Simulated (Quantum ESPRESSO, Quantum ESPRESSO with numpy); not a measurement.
# YN under biaxial strain, [001] free, part 3 of 3

How do the gap, the valleys and the masses of YN change in a film strained to its substrate, grown along [001]? The cell was relaxed beforehand at this level; its volume lies 1.8 % over that of the starting entry.

Quantum ESPRESSO 7.5; DFT PBE, scalar-relativistic, plane waves, PseudoDojo norm-conserving pseudopotentials, table sr-pbe-0.4.1-standard.

So far, gap (eV): step 4 (band edges, strain +0 %) 0.210; step 8 (strain 0.005) 0.187; step 10 (strain -0.01) 0.149; step 12 (strain 0.01) 0.165; step 14 (strain -0.015) 0.118.

**16. Band edges, strain +1.5 %**

Input file bands.in:

```
 &control
  verbosity = 'high'
    calculation='bands',
    prefix='x',
    outdir='./tmp',
    pseudo_dir='./pseudo',
 /
 &system
  nbnd = 16
    ibrav=0,
    nat=2,
    ntyp=2,
    ecutwfc=84.0,
    occupations='smearing',
    smearing='gaussian',
    degauss=0.001,
 /
 &electrons
  diago_full_acc = .true.
  diago_thr_init = 1.0d-9
    conv_thr=1.0d-10,
    mixing_beta=0.7,
    electron_maxstep=100,
 /
ATOMIC_SPECIES
 Y      88.9058  Y.upf
 N      14.0070  N.upf
CELL_PARAMETERS angstrom
     0.000000000    2.489658052    2.434429978
     2.489658052    0.000000000    2.434429978
     2.489658052    2.489658052    0.000000000
ATOMIC_POSITIONS crystal
 Y      0.000000000   0.000000000   0.000000000
 N      0.500000000   0.500000000   0.500000000
K_POINTS crystal
 159
   0.000000000  0.500000000  0.500000000 1
   0.000000000  0.515849655  0.515849655 1
   0.015849655  0.500000000  0.515849655 1
   0.015498063  0.515498063  0.500000000 1
   0.011207399  0.511207399  0.522414798 1
  -0.011207399  0.511207399  0.500000000 1
   0.010958785  0.522166184  0.511207399 1
  -0.010958785  0.500248614  0.511207399 1
      [... 151 more points cut here ...]
```

Command:

```sh
$ OMP_NUM_THREADS=1 mpirun -n 4 pw.x -nk 4 -in bands.in > bands.out
```

Log:

```text
[banner, memory and clock lines left out]
Program PWSCF v.7.5

     Atomic positions and unit cell read from directory:
     ./tmp/x.save/

     Message from routine setup:
     using ibrav=0 with symmetry is DISCOURAGED, use correct ibrav instead

     G-vector sticks info

     bravais-lattice index     =            0
     lattice parameter (alat)  =       6.5802  a.u.
     unit-cell volume          =     203.6589 (a.u.)^3
     number of atoms/cell      =            2
     number of atomic types    =            2
     number of electrons       =        16.00
[...]
k = 0.7215 0.0000-0.0000 (  2640 PWs)   bands (ev):

   -29.0899  -9.6603  -9.1848  -9.1688  -0.6345  10.1000  11.2975  11.3955
[...]
k = 0.6993 0.0222-0.0000 (  2638 PWs)   bands (ev):

[...]
k = 0.6993 0.0000 0.0222 (  2636 PWs)   bands (ev):

[...]
[... levels at further points cut ...]
          k = 0.0096-0.0096-0.0096 (  2691 PWs)   bands (ev):

   -29.2221  -8.9084  -8.9072  -8.8864  -1.0608  11.6950  11.6998  11.7892
    14.7747  14.7764  14.9613  15.5515  16.6104  16.9697  22.5436  34.1365

     XML data file, pseudopotentials, collected wavefunctions
```

The job ended after 14 s (4 MPI ranks of Arm Neoverse V1, shared host; peak memory 0.22 GiB; 55 s of CPU time).

Principal masses from central differences at 0.008 and 0.03 1/Å; none where several bands meet, where no mass tensor could be fitted or where the gap at the point is too small for a parabola; 0.04 and 0.08 1/Å away from Γ, extrapolated to zero step, since the plane-wave count jumps with k. Band extrema:

```
      band  point   k1   k2   k3  valleys in the zone  degeneracy  E - E_VBM (eV)  direct gap there (eV)  m1 (m_e)  m2 (m_e)  m3 (m_e)  DOS mass of one valley (m_e)  conductivity mass (m_e)  non-parabolicity (1/eV)
conduction      X    0  0.5  0.5                    2           1          0.2091                 0.6104     0.119      0.12      1.22                         0.259                    0.171                     0.78
conduction      X  0.5  0.5    0                    1           1          0.1431                 0.6716     0.123     0.123       1.2                         0.263                    0.176                        -
   valence      Γ    0    0    0                    1           1               0                  2.974     0.169      1.06      1.06                         0.573                    0.384                        -
```

The gap is 0.143 eV, -67 meV against the first member of the series.

**17. Cell, strain -2 %**

The cell differs from the one that the last finished run ended in (a 3.482 → 3.453 Å, b 3.482 → 3.453 Å, c 3.521 → 3.399 Å, α 59.6 → 60.5°, β 59.6 → 60.5°, γ 60.7 → 59.0°).

Input file scf.in:

```
 &control
    calculation='scf',
    prefix='x',
    outdir='./tmp',
    pseudo_dir='./pseudo',
    tprnfor=.true.,
    tstress=.true.,
 /
 &system
    ibrav=0,
    nat=2,
    ntyp=2,
    ecutwfc=84.0,
    occupations='smearing',
    smearing='gaussian',
    degauss=0.001,
 /
 &electrons
    conv_thr=1.0d-10,
    mixing_beta=0.7,
    electron_maxstep=100,
 /
ATOMIC_SPECIES
 Y      88.9058  Y.upf
 N      14.0070  N.upf
CELL_PARAMETERS angstrom
     0.000000000    2.403807774    2.479551718
     2.403807774    0.000000000    2.479551718
     2.403807774    2.403807774    0.000000000
ATOMIC_POSITIONS crystal
 Y      0.000000000   0.000000000   0.000000000
 N      0.500000000   0.500000000   0.500000000
K_POINTS automatic
 10 10 10 0 0 0
```

Command:

```sh
$ OMP_NUM_THREADS=1 mpirun -n 4 pw.x -nk 4 -in scf.in > scf.out
```

Log:

```text
[banner, memory and clock lines left out]
Program PWSCF v.7.5

     Message from routine setup:
     using ibrav=0 with symmetry is DISCOURAGED, use correct ibrav instead

     G-vector sticks info

     bravais-lattice index     =            0
     lattice parameter (alat)  =       6.5261  a.u.
     unit-cell volume          =     193.3745 (a.u.)^3
     number of atoms/cell      =            2
     number of atomic types    =            2
[...]
Total force =     0.000000     Total SCF correction =     0.000000

     Computing stress (Cartesian axis) and pressure

          total   stress  (Ry/bohr**3)                   (kbar)     P=       53.85
   0.00054867   0.00000000   0.00000000           80.71        0.00        0.00
   0.00000000   0.00054867  -0.00000000            0.00       80.71       -0.00
   0.00000000   0.00000000   0.00000089            0.00        0.00        0.13

     XML data file, charge density, pseudopotentials, collected wavefunctions
[key lines of the parts left out:]
!    total energy              =    -102.59536096 Ry
the Fermi energy is    12.5550 ev
convergence has been achieved in  13 iterations
```

The job ended after 18 s (4 MPI ranks; peak memory 0.22 GiB).

With a free strain of +1.09 %, built into this cell, the stress on the free axis is gone.

**18. Band edges, strain -2 %**

Input file bands.in:

```
 &control
  verbosity = 'high'
    calculation='bands',
    prefix='x',
    outdir='./tmp',
    pseudo_dir='./pseudo',
 /
 &system
  nbnd = 16
    ibrav=0,
    nat=2,
    ntyp=2,
    ecutwfc=84.0,
    occupations='smearing',
    smearing='gaussian',
    degauss=0.001,
 /
 &electrons
  diago_full_acc = .true.
  diago_thr_init = 1.0d-9
    conv_thr=1.0d-10,
    mixing_beta=0.7,
    electron_maxstep=100,
 /
ATOMIC_SPECIES
 Y      88.9058  Y.upf
 N      14.0070  N.upf
CELL_PARAMETERS angstrom
     0.000000000    2.403807774    2.479551718
     2.403807774    0.000000000    2.479551718
     2.403807774    2.403807774    0.000000000
ATOMIC_POSITIONS crystal
 Y      0.000000000   0.000000000   0.000000000
 N      0.500000000   0.500000000   0.500000000
K_POINTS crystal
 159
   0.000000000  0.500000000  0.500000000 1
   0.000000000  0.515303116  0.515303116 1
   0.015303116  0.500000000  0.515303116 1
   0.015785317  0.515785317  0.500000000 1
   0.010820937  0.510820937  0.521641874 1
  -0.010820937  0.510820937  0.500000000 1
   0.011161904  0.521982841  0.510820937 1
  -0.011161904  0.499659032  0.510820937 1
      [... 151 more points cut here ...]
```

Command:

```sh
$ OMP_NUM_THREADS=1 mpirun -n 4 pw.x -nk 4 -in bands.in > bands.out
```

Log:

```text
[banner, memory and clock lines left out]
Program PWSCF v.7.5

     Atomic positions and unit cell read from directory:
     ./tmp/x.save/

     Message from routine setup:
     using ibrav=0 with symmetry is DISCOURAGED, use correct ibrav instead

     G-vector sticks info

     bravais-lattice index     =            0
     lattice parameter (alat)  =       6.5261  a.u.
     unit-cell volume          =     193.3745 (a.u.)^3
     number of atoms/cell      =            2
     number of atomic types    =            2
     number of electrons       =        16.00
[...]
k = 0.7403 0.0000-0.0000 (  2502 PWs)   bands (ev):

   -28.0891  -8.8031  -8.2896  -8.2525  -0.0632  11.0799  11.9756  12.1323
[...]
k = 0.7183 0.0220-0.0000 (  2498 PWs)   bands (ev):

[...]
k = 0.7183 0.0000 0.0220 (  2502 PWs)   bands (ev):

[...]
[... levels at further points cut ...]
          k = 0.0095-0.0095-0.0095 (  2527 PWs)   bands (ev):

   -28.2662  -7.9248  -7.8959  -7.8942  -0.4610  12.3644  12.5009  12.5047
    15.4630  15.7411  15.7430  16.5921  17.7377  17.8889  23.4482  35.8825

     XML data file, pseudopotentials, collected wavefunctions
```

Run time: 16 s. Hardware: 4 MPI ranks; peak memory 0.22 GiB; 65 s of CPU time.

Principal masses from central differences at 0.008 and 0.03 1/Å; none where several bands meet, where no mass tensor could be fitted or where the gap at the point is too small for a parabola; 0.04 and 0.08 1/Å away from Γ, extrapolated to zero step, since the plane-wave count jumps with k. Band extrema:

```
      band  point   k1   k2   k3  valleys in the zone  degeneracy  E - E_VBM (eV)  direct gap there (eV)  m1 (m_e)  m2 (m_e)  m3 (m_e)  DOS mass of one valley (m_e)  conductivity mass (m_e)  non-parabolicity (1/eV)
conduction      X    0  0.5  0.5                    2           1          0.0865                 0.4644    0.0997     0.105      1.11                         0.226                    0.147                     0.94
conduction      X  0.5  0.5    0                    1           1          0.1707                 0.5211    0.0978    0.0978      1.12                          0.22                    0.141                     0.97
   valence      Γ    0    0    0                    1           2               0                  2.947         -         -         -                             -                        -                        -
```

The gap is 0.086 eV, -124 meV against the first member of the series.

**19. Cell, strain +2 %**

The cell differs from the one that the last finished run ended in (a 3.453 → 3.487 Å, b 3.453 → 3.487 Å, c 3.399 → 3.538 Å, α 60.5 → 59.5°, β 60.5 → 59.5°, γ 59.0 → 61.0°).

Changes to scf.in since step 17:

```diff
@@ -26,5 +26,5 @@
 CELL_PARAMETERS angstrom
-     0.000000000    2.403807774    2.479551718
-     2.403807774    0.000000000    2.479551718
-     2.403807774    2.403807774    0.000000000
+     0.000000000    2.501922378    2.428423961
+     2.501922378    0.000000000    2.428423961
+     2.501922378    2.501922378    0.000000000
 ATOMIC_POSITIONS crystal
```

Command:

```sh
$ OMP_NUM_THREADS=1 mpirun -n 4 pw.x -nk 4 -in scf.in > scf.out
```

Log:

```text
[banner, memory and clock lines left out]
Program PWSCF v.7.5

     Message from routine setup:
     using ibrav=0 with symmetry is DISCOURAGED, use correct ibrav instead

     G-vector sticks info

     bravais-lattice index     =            0
     lattice parameter (alat)  =       6.5888  a.u.
     unit-cell volume          =     205.1629 (a.u.)^3
     number of atoms/cell      =            2
     number of atomic types    =            2
[...]
Total force =     0.000000     Total SCF correction =     0.000000

     Computing stress (Cartesian axis) and pressure

          total   stress  (Ry/bohr**3)                   (kbar)     P=      -41.28
  -0.00042092  -0.00000000   0.00000000          -61.92       -0.00        0.00
   0.00000000  -0.00042092   0.00000000            0.00      -61.92        0.00
  -0.00000000   0.00000000  -0.00000002           -0.00        0.00       -0.00

     XML data file, charge density, pseudopotentials, collected wavefunctions
[key lines of the parts left out:]
!    total energy              =    -102.59568526 Ry
the Fermi energy is    11.7805 ev
convergence has been achieved in  15 iterations
```

Wall time 20 s (4 MPI ranks); peak memory 0.22 GiB.

With a free strain of -1.00 %, built into this cell, the stress on the free axis is gone.

**20. Band edges, strain +2 %**

Input file bands.in:

```
 &control
  verbosity = 'high'
    calculation='bands',
    prefix='x',
    outdir='./tmp',
    pseudo_dir='./pseudo',
 /
 &system
  nbnd = 16
    ibrav=0,
    nat=2,
    ntyp=2,
    ecutwfc=84.0,
    occupations='smearing',
    smearing='gaussian',
    degauss=0.001,
 /
 &electrons
  diago_full_acc = .true.
  diago_thr_init = 1.0d-9
    conv_thr=1.0d-10,
    mixing_beta=0.7,
    electron_maxstep=100,
 /
ATOMIC_SPECIES
 Y      88.9058  Y.upf
 N      14.0070  N.upf
CELL_PARAMETERS angstrom
     0.000000000    2.501922378    2.428423961
     2.501922378    0.000000000    2.428423961
     2.501922378    2.501922378    0.000000000
ATOMIC_POSITIONS crystal
 Y      0.000000000   0.000000000   0.000000000
 N      0.500000000   0.500000000   0.500000000
K_POINTS crystal
 159
   0.000000000  0.500000000  0.500000000 1
   0.000000000  0.515927733  0.515927733 1
   0.015927733  0.500000000  0.515927733 1
   0.015459827  0.515459827  0.500000000 1
   0.011262608  0.511262608  0.522525215 1
  -0.011262608  0.511262608  0.500000000 1
   0.010931749  0.522194356  0.511262608 1
  -0.010931749  0.500330859  0.511262608 1
      [... 151 more points cut here ...]
```

Command:

```sh
$ OMP_NUM_THREADS=1 mpirun -n 4 pw.x -nk 4 -in bands.in > bands.out
```

Log:

```text
[banner, memory and clock lines left out]
Program PWSCF v.7.5

     Atomic positions and unit cell read from directory:
     ./tmp/x.save/

     Message from routine setup:
     using ibrav=0 with symmetry is DISCOURAGED, use correct ibrav instead

     G-vector sticks info

     bravais-lattice index     =            0
     lattice parameter (alat)  =       6.5888  a.u.
     unit-cell volume          =     205.1629 (a.u.)^3
     number of atoms/cell      =            2
     number of atomic types    =            2
     number of electrons       =        16.00
[...]
k = 0.7190 0.0000 0.0000 (  2666 PWs)   bands (ev):

   -29.2264  -9.7800  -9.3121  -9.2925  -0.7159   9.9702  11.1874  11.3151
[...]
k = 0.6968 0.0222-0.0000 (  2670 PWs)   bands (ev):

[...]
k = 0.6968 0.0000 0.0222 (  2662 PWs)   bands (ev):

[...]
[... levels at further points cut ...]
          k = 0.0096-0.0096-0.0096 (  2693 PWs)   bands (ev):

   -29.3534  -9.0475  -9.0463  -9.0185  -1.1436  11.5857  11.5906  11.7086
    14.6453  14.6469  14.8901  15.3419  16.4366  16.9342  22.4219  33.8004

     XML data file, pseudopotentials, collected wavefunctions
```

Elapsed: 13 s, on 4 MPI ranks; peak memory 0.22 GiB.

Principal masses from central differences at 0.008 and 0.03 1/Å; none where several bands meet, where no mass tensor could be fitted or where the gap at the point is too small for a parabola; 0.04 and 0.08 1/Å away from Γ, extrapolated to zero step, since the plane-wave count jumps with k. Band extrema:

```
      band  point   k1   k2   k3  valleys in the zone  degeneracy  E - E_VBM (eV)  direct gap there (eV)  m1 (m_e)  m2 (m_e)  m3 (m_e)  DOS mass of one valley (m_e)  conductivity mass (m_e)  non-parabolicity (1/eV)
conduction      X    0  0.5  0.5                    2           1          0.2099                 0.6111     0.121     0.122      1.23                         0.263                    0.174                        -
conduction      X  0.5  0.5    0                    1           1          0.1214                 0.6905     0.127     0.127      1.21                         0.268                     0.18                        -
   valence      Γ    0    0    0                    1           1               0                  2.925      0.17      1.07      1.07                         0.579                    0.387                        -
```

The gap is 0.121 eV, -89 meV against the first member of the series.

**21. The series**

This step: DFT PBE, scalar-relativistic, plane waves, PseudoDojo norm-conserving pseudopotentials, table sr-pbe-0.4.1-standard (Quantum ESPRESSO with numpy post-processing).

In-plane strain imposed, axis 001 free. Series, by row:

```
imposed strain  strain of the first free axis  strain of the second free axis  pressure (GPa)  volume (Å³/atom)  gap (eV)  VBM              CBM  electron conductivity mass (m_e)  hole conductivity mass (m_e)  next valence level below the top (eV)  next conduction valley above the bottom (eV)
         -0.02                        0.01088                               -            5.39             14.33    0.0865    Γ    X (0,0.5,0.5)                                 -                             -                                      -                                        0.0842
        -0.015                         0.0081                               -            3.91             14.43     0.118    Γ    X (0,0.5,0.5)                                 -                             -                                 0.1018                                        0.0637
         -0.01                        0.00536                               -            2.52             14.54     0.149    Γ    X (0,0.5,0.5)                             0.154                         0.531                                 0.0667                                        0.0428
        -0.005                        0.00266                               -            1.22             14.65    0.1798    Γ    X (0,0.5,0.5)                             0.158                         0.517                                 0.0328                                        0.0217
             0                              0                               -            0.01             14.76    0.2103    Γ  X (0,-0.5,-0.5)                             0.161                         0.516                                      -                                             -
         0.005                       -0.00256                               -           -1.14             14.87    0.1873    Γ    X (0.5,0.5,0)                             0.166                             -                                 0.0315                                        0.0218
          0.01                       -0.00507                               -            -2.2             14.98    0.1649    Γ    X (0.5,0.5,0)                             0.171                         0.381                                  0.062                                        0.0438
         0.015                       -0.00752                               -           -3.21             15.09    0.1431    Γ    X (0.5,0.5,0)                             0.176                         0.384                                 0.0913                                         0.066
          0.02                       -0.00996                               -           -4.13              15.2    0.1214    Γ    X (0.5,0.5,0)                              0.18                         0.387                                 0.1199                                        0.0885
```

**22. Results**

```json
{
  "strain -2 %": "gap 0.086 eV",
  "strain -1.5 %": "gap 0.118 eV",
  "strain -1 %": "gap 0.149 eV, electron conductivity mass 0.154 mₑ",
  "strain -0.5 %": "gap 0.180 eV, electron conductivity mass 0.158 mₑ",
  "strain +0 %": "gap 0.210 eV, electron conductivity mass 0.161 mₑ",
  "strain +0.5 %": "gap 0.187 eV, electron conductivity mass 0.166 mₑ",
  "strain +1 %": "gap 0.165 eV, electron conductivity mass 0.171 mₑ",
  "strain +1.5 %": "gap 0.143 eV, electron conductivity mass 0.176 mₑ",
  "strain +2 %": "gap 0.121 eV, electron conductivity mass 0.18 mₑ"
}
```

What this shows: Under compression the gap changes by -62 meV for each per cent of compression (line through 5 points, worst residual 0 meV). Under tension the gap changes by -44 meV for each per cent of tension (line through 5 points, worst residual 1 meV). At small strain the free axis responds with -0.52 times the imposed strain, which is −2C12/C11 in a cubic crystal. The strain splits the valence top: the next level lies 67 meV below it at -1 % and 62 meV below it at +1 %. Without spin–orbit coupling, spacings that are not well above its splitting, and the hole masses, are not those of the real crystal. The structure type is kept, and no dislocations or phase changes relieve the strain. Valleys keep the names that they have in the unstrained crystal. The electron mass in the table averages three directions; which valleys are lowest decides the masses in and across the plane. Masses in the series are curvatures where the edge is a single band and thermal averages where it is degenerate or crowded, so they are not all alike in kind. Semilocal functionals usually give gaps that are too small, and light masses that are too light along with them. Spin–orbit coupling is left out, which can shift and split bands of the heavier elements. Principal masses come from a fit over all directions and scatter against single directions by up to about 15 % where the bands are not parabolic.

[Launcher and loader lines and one remark on files are left out of these logs.]

[Logs are printed without paths, hosts, clocks, repeated set-up lines and the standing remarks that a program may print on its own settings, such as how far it seeks lower states.]

[Hosts, paths, dates, database ids (printed as entryN), source tags and the programs' standing remarks are cut or masked in the printed files.]
